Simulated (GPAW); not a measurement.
## Bilayer T-SnS2: surface electronic structure

Wanted: the bands by layer, the work function or ionisation potential, and valence spectra of bilayer T-SnS2. Spin–orbit coupling is left out of the bands unless a step names it.

Calculated with GPAW 26.7.0; DFT, PBEsol, PAW datasets of GPAW, plane waves, scalar-relativistic.

Report form: the programs' logs are mostly left out.

The database entry behind the starting cell differs from later determinations by our own check (c about 0.5 % short), so it need not match the best structure at ambient conditions.

**1. The structure**

It takes space group P-3m1 (No. 164, trigonal). The conventional cell has a = 3.639 Å, b = 3.639 Å, c = 5.868 Å, α = 90.00°, β = 90.00°, γ = 120.00°. Sn has 6 S at 2.56 Å nearest. Nearest to S lie 3 Sn at 2.56 Å. Farther neighbours and most contacts between anions are not listed.

As a file:

```
Sn S
1.0
     3.63900    0.00000    0.00000
    -1.81950    3.15147    0.00000
     0.00000    0.00000    5.86800
Sn S
1 2
Direct
  0.00000 0.00000 0.00000
  0.66667 0.33333 0.75000
  0.33333 0.66667 0.25000
```

**2. The crystal that the slab is cut from**

The crystal itself, as given and without relaxation, is the reference for what the surface changes.

The input, run.py:

```python
import json
import numpy as np
from ase import Atoms
from ase.parallel import paropen
from gpaw import GPAW, PW, FermiDirac, Mixer, MixerDif, setup_paths

setup_paths.insert(0, '.')
atoms = Atoms(['Sn', 'S', 'S'],
              cell=[[3.639, 0.0, 0.0], [-1.8195, 3.151466, 0.0], [0.0, 0.0, 5.868]],
              scaled_positions=[[0.0, 0.0, 0.0], [0.666667, 0.333333, 0.75], [0.333333, 0.666667, 0.25]],
              pbc=(True, True, True))
params = dict(mode=PW(420),
              xc='PBEsol',
              kpts={'size': (6, 6, 4), 'gamma': True},
              occupations=FermiDirac(0.02),
              nbands=-4,
              maxiter=200,
              txt='gs.txt')
atoms.calc = calc = GPAW(**params)
atoms.get_potential_energy()
ef = calc.get_fermi_level()
nk, ns = len(calc.get_ibz_k_points()), calc.get_number_of_spins()
out = dict(free=atoms.get_potential_energy(force_consistent=True), ef=ef, nel=calc.get_number_of_electrons(), cell=atoms.cell[:], frac=atoms.get_scaled_positions(wrap=False),
           eig=[[calc.get_eigenvalues(k, s) for k in range(nk)] for s in range(ns)], forces=atoms.get_forces(apply_constraint=False))
with paropen('out.json', 'w') as f:
    json.dump(out, f, default=lambda a: a.tolist())
```

Started as:

```
gpaw-setup -f PBEsol Sn > setup.log
gpaw-setup -f PBEsol S > setup.log
OMP_NUM_THREADS=1 mpirun -n 4 gpaw python run.py > run.log
```

Wall time 5.2 s (4 MPI ranks of AMD EPYC 9R45, shared host).

A gap read on the k-mesh alone can miss the band edges.

This step gave:

* free energy: -14.36 eV
* Fermi energy: 5.449 eV
* gap on the k-mesh: 1.380 eV

At this level the gap is 1.38 eV on the k-mesh of the self-consistent run, which can miss the band edges.

**3. Relaxation**

System of this step: SnS2. The cell holds 6 atoms: 4 S and 2 Sn. Cell: a = 3.639 Å, b = 3.639 Å, c = 23.802 Å, α = 90.0°, β = 90.0°, γ = 120.0°. It derives from SnS2. How the cell was made: sheets cut from a layered crystal; 2 sheets. Regions: L1, 1 atom (1 S); L2, 1 atom (1 Sn); L3, 1 atom (1 S); rest, 3 atoms (2 S and 1 Sn). Vacuum lies along c.

The cut or typed positions aren't at rest, and spectra shift with geometry, so the relaxation comes first.

The input, run.py:

```python
import json
import numpy as np
from ase import Atoms
from ase.parallel import paropen
from gpaw import GPAW, PW, FermiDirac, Mixer, MixerDif, setup_paths
from ase.constraints import FixAtoms
from ase.optimize import BFGS

setup_paths.insert(0, '.')
atoms = Atoms(['S', 'Sn', 'S', 'S', 'Sn', 'S'],
              cell=[[3.639, 0.0, 0.0], [-1.8195, 3.151466, 0.0], [0.0, 0.0, 23.802]],
              scaled_positions=[[0.333333, 0.666667, 0.6849], [0.0, 0.0, 0.623267], [0.666667, 0.333333, 0.561633], [0.333333, 0.666667, 0.438367], [0.0, 0.0, 0.376733], [0.666667, 0.333333, 0.3151]],
              pbc=(True, True, True))
params = dict(mode=PW(420),
              xc='PBEsol',
              kpts={'size': (6, 6, 1), 'gamma': True},
              occupations=FermiDirac(0.02),
              nbands=-8,
              maxiter=200,
              txt='gs.txt',
              mixer=Mixer(0.05, 8, 80))
atoms.calc = calc = GPAW(**params)
opt = BFGS(atoms, trajectory='relax.traj', logfile='relax.log')
done = opt.run(fmax=0.03, steps=45)
atoms.get_potential_energy()
ef = calc.get_fermi_level()
nk, ns = len(calc.get_ibz_k_points()), calc.get_number_of_spins()
out = dict(free=atoms.get_potential_energy(force_consistent=True), ef=ef, nel=calc.get_number_of_electrons(), cell=atoms.cell[:], frac=atoms.get_scaled_positions(wrap=False),
           eig=[[calc.get_eigenvalues(k, s) for k in range(nk)] for s in range(ns)], forces=atoms.get_forces(apply_constraint=False), done=bool(done))
out['v'] = calc.get_electrostatic_potential().mean(axis=(0, 1))
with paropen('out.json', 'w') as f:
    json.dump(out, f, default=lambda a: a.tolist())
```

Started as:

```
gpaw-setup -f PBEsol S > setup.log
gpaw-setup -f PBEsol Sn > setup.log
OMP_NUM_THREADS=1 mpirun -n 4 gpaw python run.py > run.log
```

It took 81 s on 4 MPI ranks; 5.4 min of CPU time.

Step by step:

| step | energy less that of the first step (eV) | largest force (eV/Å) |
| --- | --- | --- |
| 1 | 0.0000 | 0.0880 |
| 2 | -0.0003 | 0.0649 |
| 3 | -0.0009 | 0.0611 |
| 4 | -0.0005 | 0.0781 |
| 5 | -0.0011 | 0.0313 |
| 6 | -0.0006 | 0.0302 |
| 7 | -0.0010 | 0.0524 |
| 8 | -0.0009 | 0.0444 |
| 9 | -0.0011 | 0.0366 |
| 10 | 0.0046 | 0.1901 |
| 11 | -0.0014 | 0.0449 |
| 12 | -0.0015 | 0.0260 |

The atoms that moved most (Å):

| atom | dx | dy | dz | length |
| --- | --- | --- | --- | --- |
| S6 | 0.000 | 0.000 | -0.015 | 0.015 |
| S1 | 0.000 | 0.000 | 0.015 | 0.015 |
| Sn5 | 0.000 | 0.000 | -0.008 | 0.008 |
| Sn2 | 0.000 | 0.000 | 0.008 | 0.008 |

The relaxed structure:

```xyz
6
Lattice="3.6390 0.0000 0.0000 -1.8195 3.1515 0.0000 0.0000 0.0000 23.8020" Properties=species:S:1:pos:R:3
S     0.0000    2.1010   16.3167
Sn    0.0000    0.0000   14.8427
S     1.8195    1.0505   13.3691
S     0.0000    2.1010   10.4329
Sn    0.0000    0.0000    8.9593
S     1.8195    1.0505    7.4853
```

Numbers from this step:

```
free energy                                                         : -28.70 eV
Fermi energy                                                        : -0.6792 eV
gap on the k-mesh                                                   : 1.475 eV
ionisation potential, upper face                                    : 6.704 eV
upper vacuum level less the lowest empty level (Kohn–Sham affinity) : 5.229 eV
ionisation potential, lower face                                    : 6.704 eV
```

The relaxation ends 0.3 meV an atom lower, with a reported largest force of 0.026 eV/Å.

**4. Bands by layer**

This is the main run. States are solved along the surface zone's path and weighed by where they lie along the normal, since photoemission sees the top layers.

The input, run.py:

```python
import json
import numpy as np
from ase import Atoms
from ase.parallel import paropen
from gpaw import GPAW, PW, FermiDirac, Mixer, MixerDif, setup_paths

setup_paths.insert(0, '.')
atoms = Atoms(['S', 'Sn', 'S', 'S', 'Sn', 'S'],
              cell=[[3.639, 0.0, 0.0], [-1.8195, 3.151466, 0.0], [0.0, 0.0, 23.802]],
              scaled_positions=[[0.333333, 0.666667, 0.68552], [0.0, -0.0, 0.623591], [0.666667, 0.333333, 0.561679], [0.333333, 0.666667, 0.438321], [-0.0, 0.0, 0.376409], [0.666667, 0.333333, 0.31448]],
              pbc=(True, True, True))
params = dict(mode=PW(420),
              xc='PBEsol',
              kpts={'size': (12, 12, 1), 'gamma': True},
              occupations=FermiDirac(0.02),
              nbands=-9,
              maxiter=200,
              txt='gs.txt',
              mixer=Mixer(0.05, 8, 80))
atoms.calc = calc = GPAW(**params)
atoms.get_potential_energy()
ef = calc.get_fermi_level()
nk, ns = len(calc.get_ibz_k_points()), calc.get_number_of_spins()
out = dict(free=atoms.get_potential_energy(force_consistent=True), ef=ef, nel=calc.get_number_of_electrons(), cell=atoms.cell[:], frac=atoms.get_scaled_positions(wrap=False),
           eig=[[calc.get_eigenvalues(k, s) for k in range(nk)] for s in range(ns)], forces=atoms.get_forces(apply_constraint=False))
out['v'] = calc.get_electrostatic_potential().mean(axis=(0, 1))
out['site_potential'] = calc.get_atomic_electrostatic_potentials()
dos = calc.dos(shift_fermi_level=False)
e = ef + np.arange(-30, 12, 0.05)
out['e'], out['dos'] = e - ef, dos.raw_dos(e, width=0.12)
kpts = [[0.333333, 0.333333, 0.0], [0.316667, 0.316667, 0.0], [0.3, 0.3, 0.0], [0.283333, 0.283333, 0.0], ..., [0.35, 0.3, 0.0]]  # list cut here
bands = calc.fixed_density(kpts=kpts, symmetry='off', txt='bands.txt', convergence={'bands': -2})
out['band_e'] = [[bands.get_eigenvalues(k, s) for k in range(len(kpts))] for s in range(ns)]
bands.write('bands.gpw', mode='all')
with paropen('out.json', 'w') as f:
    json.dump(out, f, default=lambda a: a.tolist())
```

The job ended after 100 s (4 MPI ranks; 6.6 min of CPU time).

This step gave:

```
free energy                                                         : -28.71 eV
Fermi energy                                                        : -0.2397 eV
gap on the k-mesh                                                   : 1.476 eV
ionisation potential, upper face                                    : 6.712 eV
upper vacuum level less the lowest empty level (Kohn–Sham affinity) : 5.236 eV
ionisation potential, lower face                                    : 6.712 eV
```

A(k,E), total over k along the path and E. Zero: valence-band maximum.

Ten even steps from '_' (0.0 eV⁻¹) to '@' (10.5 eV⁻¹), each cell a mean:
```
____........::----::--======--::____..____________::..______
________________..::__________..::::::::::::::::::__________
____________________::..__..::..____________________________
______________________..::..________________________________
..........::::::::::::........::::..____________________....
..........____________........____..::..____________..::....
______________________________________..::::....::::________
____________________________________________......__________
____________________________________________________________
____________________....::..::::......______________________
::::::::::::::--==****%%@@%%++--::------==========--::::::::
--::::....::--==--::====::--++++--................::--------
____......::::....==--......::--====::______________________
______..::..__..==::__________......--====----::::..________
____::..__..::--..______________....__....::::::----::::____
----::::::::--..__________________....____________..::::::--
++==--::::::________________________..::..____________::==++
__......________________________________..::::....::::::..__
________________..................____________....__________
____________::::..................::::______________________
________..::__________________________::..__________________
____..::..______________________________..::::......________
```
Columns: k along the path (Å⁻¹) from 0 to 2.72; rows upwards: E (eV) from -6.79 to 5.50.

A(k,E), top over k along the path and E. Zero: valence-band maximum.

Ten even steps from '0' (0.01 eV⁻¹) to '9' (3.00 eV⁻¹), each cell a mean:
```
011112244345554310100000022000
000000001310000232222222200000
000000000021012100000000000000
000000000001210000000000000000
111112333321112321000000000011
111110000011111001210000002211
000000000000000000022211221000
000000000000000000000112100000
000000000000000000000000000000
000000000011211111100000000000
222222224568985323334444432222
322112343244235532111111123333
001123211431112344200000000000
000121014200000111344433221000
002101241000000011011223332200
332333310000000001200000012233
653222000000000000121000000256
011100000000000000001221222210
000000001111111110000001100000
000000231111111112200000000000
000013100000000000031000000000
001320000000000000001321110000
```
Columns: k along the path (Å⁻¹) from 0 to 2.72; rows upwards: E (eV) from -6.79 to 5.50.

A(k,E), middle over k along the path and E. Zero: valence-band maximum.

Ten even steps from '0' (0.01 eV⁻¹) to '9' (4.52 eV⁻¹), each cell a mean:
```
000111122122222100100000021000
000000001200000121122222200000
000000000021012100000000000000
000000000001210000000000000000
111111222211111211000000000001
111110000001110001100000001111
000000000000000000011110110000
000000000000000000000011000000
000000000000000000000000000000
000000000011222221100000000000
222222235668985333344444432222
321112332244235521111111123322
001112211331112244200000000000
000121003200000111343322210000
002200131000000011011222322200
332222310000000001100000012123
542222000000000000121000000245
011100000000000000001221122210
000000001111111110000001000000
000000111111111111100000000000
000001000000000000011000000000
000110000000000000001111000000
```
Columns: k along the path (Å⁻¹) from 0 to 2.72; rows upwards: E (eV) from -6.79 to 5.50.

Peaks of A(k,E) at the labelled points: for each region the eleven nearest the zero at most, each over 6 % of that point's highest, and the highest may be left out; weight and spread sum the levels within three half widths or 0.3 eV, so near peaks share levels. Peaks of the spectral function, the first 40 of 84 rows:

| point | weight on | E (eV) | A (1/eV) | weight near the peak | rms spread of levels (eV) |
| --- | --- | --- | --- | --- | --- |
| K | total | -3.87 | 8.771 | 4 | 0.134 |
| K | total | -3.61 | 9.377 | 5 | 0.177 |
| K | total | -3.43 | 6.004 | 4 | 0.159 |
| K | total | -3.23 | 5.052 | 2 | 0.097 |
| K | total | -1.03 | 8.039 | 2 | 0 |
| K | total | -0.47 | 8.103 | 2 | 0 |
| K | total | 2.37 | 4.065 | 1 | 0 |
| K | total | 2.91 | 4.049 | 1 | 0 |
| K | top | -3.87 | 2.585 | 1.259 | 0.134 |
| K | top | -3.61 | 3.089 | 1.528 | 0.171 |
| K | top | -3.43 | 1.715 | 1.221 | 0.157 |
| K | top | -3.23 | 1.413 | 0.544 | 0.097 |
| K | top | -1.03 | 2.382 | 0.593 | 0 |
| K | top | -0.47 | 2.271 | 0.56 | 0 |
| K | top | 2.37 | 1.271 | 0.312 | 0 |
| K | top | 2.91 | 1.347 | 0.333 | 0 |
| K | middle | -3.87 | 3.6 | 1.481 | 0.133 |
| K | middle | -3.61 | 3.2 | 1.944 | 0.186 |
| K | middle | -3.43 | 2.574 | 1.558 | 0.159 |
| K | middle | -3.23 | 2.226 | 0.911 | 0.097 |
| K | middle | -1.03 | 3.275 | 0.814 | 0 |
| K | middle | -0.47 | 3.561 | 0.881 | 0 |
| K | middle | 2.37 | 1.523 | 0.376 | 0 |
| K | middle | 2.91 | 1.355 | 0.334 | 0 |
| Γ | total | -5.31 | 4.017 | 1 | 0 |
| Γ | total | -4.75 | 4.024 | 1 | 0 |
| Γ | total | -1.41 | 4.208 | 1 | 0 |
| Γ | total | -0.53 | 16.88 | 5 | 0.046 |
| Γ | total | -0.13 | 14.37 | 4 | 0.034 |
| Γ | total | 2.25 | 4.109 | 1 | 0 |
| Γ | total | 2.87 | 4.117 | 1 | 0 |
| Γ | total | 3.71 | 7.641 | 2 | 0.019 |
| Γ | total | 5.31 | 9.074 | 3 | 0.062 |
| Γ | top | -5.31 | 1.257 | 0.312 | 0 |
| Γ | top | -4.75 | 1.403 | 0.35 | 0 |
| Γ | top | -1.41 | 1.232 | 0.293 | 0 |
| Γ | top | -0.53 | 4.694 | 1.391 | 0.046 |
| Γ | top | -0.15 | 4.13 | 1.446 | 0.127 |
| Γ | top | 2.25 | 1.35 | 0.329 | 0 |
| Γ | top | 2.87 | 1.371 | 0.334 | 0 |

The planar mean, electrostatic potential oscillates, so the rows of the table below give means over windows of 1 Å about each position, cut where the curve ends. Its maxima inside the range that stand out by 2 % of the span (Å: eV): 8.1: -4.34, 9.8: -4.39, 11.9: 5.99, 14.0: -4.39, 15.7: -4.34. Its minima: 7.5: -12.7, 8.9: -15.8, 10.4: -12.8, 13.4: -12.8, 14.9: -15.8, 16.3: -12.7.

From the valence-band maximum. The planar mean, electrostatic potential by z; means over each step:

z (Å), planar mean, electrostatic potential (eV) and a bar from the least value:
```
        0        6.7 ##############################
        1        6.7 ##############################
        2        6.7 ##############################
        3        6.7 ##############################
        4        6.7 ##############################
        5        6.7 ##############################
        6        6.1 #############################
        7       -2.8 ###############
        8       -7.3 ########
        9      -12.5 
       10       -7.7 ########
       11       -1.4 #################
       12        5.5 ############################
       13       -4.7 ############
       14       -7.1 #########
       15      -12.1 #
       16       -8.2 #######
       17        0.6 ####################
       18        6.4 ##############################
       19        6.7 ##############################
       20        6.7 ##############################
       21        6.7 ##############################
       22        6.7 ##############################
       23        6.7 ##############################
```

The DOS has structure finer than the step of the table below, so its rows give means over 0.5 eV, whole bins alone (the curve runs from -22.1 to 5.06 eV). Peaks (eV: height): -20.64: 70.7, -11.04: 10.3, -0.44: 12.2.

DOS against E, zero at the valence-band maximum; means over each step:

| E (eV) | DOS (states/eV/cell) |
| --- | --- |
| -21.5 | 0 |
| -21.0 | 12.4 |
| -20.5 | 27.6 |
| -20.0 | 9.1e-4 |
| -19.5 | 0 |
| -19.0 | 0 |
| -18.5 | 0 |
| -18.0 | 0 |
| -17.5 | 0 |
| -17.0 | 0 |
| -16.5 | 0 |
| -16.0 | 0 |
| -15.5 | 0 |
| -15.0 | 0 |
| -14.5 | 0 |
| -14.0 | 0.0212 |
| -13.5 | 0.981 |
| -13.0 | 1.35 |
| -12.5 | 1.59 |
| -12.0 | 2.53 |
| -11.5 | 4.00 |
| -11.0 | 5.51 |
| -10.5 | 0.0136 |
| -10.0 | 0 |
| -9.5 | 0 |
| -9.0 | 0 |
| -8.5 | 0 |
| -8.0 | 0 |
| -7.5 | 0.00534 |
| -7.0 | 2.06 |
| -6.5 | 2.06 |
| -6.0 | 1.30 |
| -5.5 | 1.64 |
| -5.0 | 0.866 |
| -4.5 | 1.69 |
| -4.0 | 3.24 |
| -3.5 | 2.52 |
| -3.0 | 3.12 |
| -2.5 | 5.00 |
| -2.0 | 4.03 |
| -1.5 | 2.86 |
| -1.0 | 5.53 |
| -0.5 | 8.73 |
| 0.0 | 3.34 |
| 0.5 | 0.00216 |
| 1.0 | 6.3e-4 |
| 1.5 | 0.513 |
| 2.0 | 1.75 |
| 2.5 | 3.24 |
| 3.0 | 2.47 |
| 3.5 | 0.0571 |
| 4.0 | 0.313 |
| 4.5 | 1.11 |

Electrostatic potential energy averaged over the atom's compensation charge by atom:

| atom | electrostatic potential energy averaged over the atom's compensation charge (eV) |
| --- | --- |
| S1 | -187 |
| Sn2 | -105 |
| S3 | -187 |
| S4 | -187 |
| Sn5 | -105 |
| S6 | -187 |

States with weight above 0.08 nearest the zero at K of the zone, within the window kept, -7.1 to 5.5 eV (levels that the program groups as degenerate share a row):

| E (eV) | weight, total | weight, top | weight, middle |
| --- | --- | --- | --- |
| -7.06 | 1.00 | 0.37 | 0.26 |
| -3.88 | 2.00 | 0.58 | 0.83 |
| -3.61 | 2.00 | 0.68 | 0.65 |
| -3.42 | 1.00 | 0.27 | 0.46 |
| -3.23 | 1.00 | 0.28 | 0.45 |
| -1.02 | 2.00 | 0.59 | 0.81 |
| -0.48 | 2.00 | 0.56 | 0.88 |
| 2.36 | 1.00 | 0.31 | 0.38 |
| 2.90 | 1.00 | 0.33 | 0.33 |

States with weight above 0.08 nearest the zero at Γ of the zone, within the window kept, -7.1 to 5.5 eV (levels that the program groups as degenerate share a row):

| E (eV) | weight, total | weight, top | weight, middle |
| --- | --- | --- | --- |
| -1.41 | 1.00 | 0.29 | 0.41 |
| -0.57 | 2.00 | 0.48 | 1.03 |
| -0.52 | 2.00 | 0.60 | 0.79 |
| -0.45 | 1.00 | 0.30 | 0.39 |
| -0.17 | 2.00 | 0.63 | 0.74 |
| -0.10 | 2.00 | 0.51 | 0.97 |
| 2.25 | 1.00 | 0.33 | 0.34 |
| 2.87 | 1.00 | 0.33 | 0.33 |
| 3.69 | 1.00 | 0.28 | 0.43 |
| 3.72 | 1.00 | 0.32 | 0.36 |

States with weight above 0.08 nearest the zero at M of the zone, within the window kept, -7.1 to 5.5 eV (levels that the program groups as degenerate share a row):

| E (eV) | weight, total | weight, top | weight, middle |
| --- | --- | --- | --- |
| -2.44 | 1.00 | 0.28 | 0.44 |
| -2.40 | 1.00 | 0.30 | 0.41 |
| -2.32 | 1.00 | 0.32 | 0.35 |
| -1.95 | 1.00 | 0.33 | 0.34 |
| -0.74 | 1.00 | 0.28 | 0.44 |
| -0.55 | 1.00 | 0.32 | 0.37 |
| -0.42 | 1.00 | 0.27 | 0.46 |
| -0.24 | 1.00 | 0.25 | 0.49 |
| 1.48 | 1.00 | 0.33 | 0.35 |
| 1.62 | 1.00 | 0.34 | 0.32 |

The largest force component on a free atom is 0.030 eV/Å, a little over the usual target of 0.03 eV/Å.

**5. Outcome**

| Quantity | Value |
| --- | --- |
| ionisation potential | 6.71 eV |
| electron affinity (Kohn–Sham) | 5.24 eV |

What this shows: The valence top of bilayer T-SnS2 lies 6.71 eV below the vacuum and the lowest empty level 5.24 eV. The gap on the path is indirect, from a point between Γ and M to M. The in-plane lattice is the parent's, not this functional's own, and band edges are sensitive to such strain. Spin–orbit coupling is left out, which matters for the heavy atoms here. The affinity uses the Kohn–Sham gap, which is too small, so the true affinity is lower and the true ionisation potential usually higher.

[Logs are printed without paths, hosts, clocks, repeated set-up lines and the standing remarks that a program may print on its own settings, such as how far it seeks lower states.]

[Hosts, paths, dates, database ids (printed as entryN), source tags and the programs' standing remarks are cut or masked in the printed files.]

[Maps of the electrostatic potential energy from the unnamed code leave out the sawtooth potential of an applied field or a dipole correction, so their vacuum need not be flat; work functions include it.]
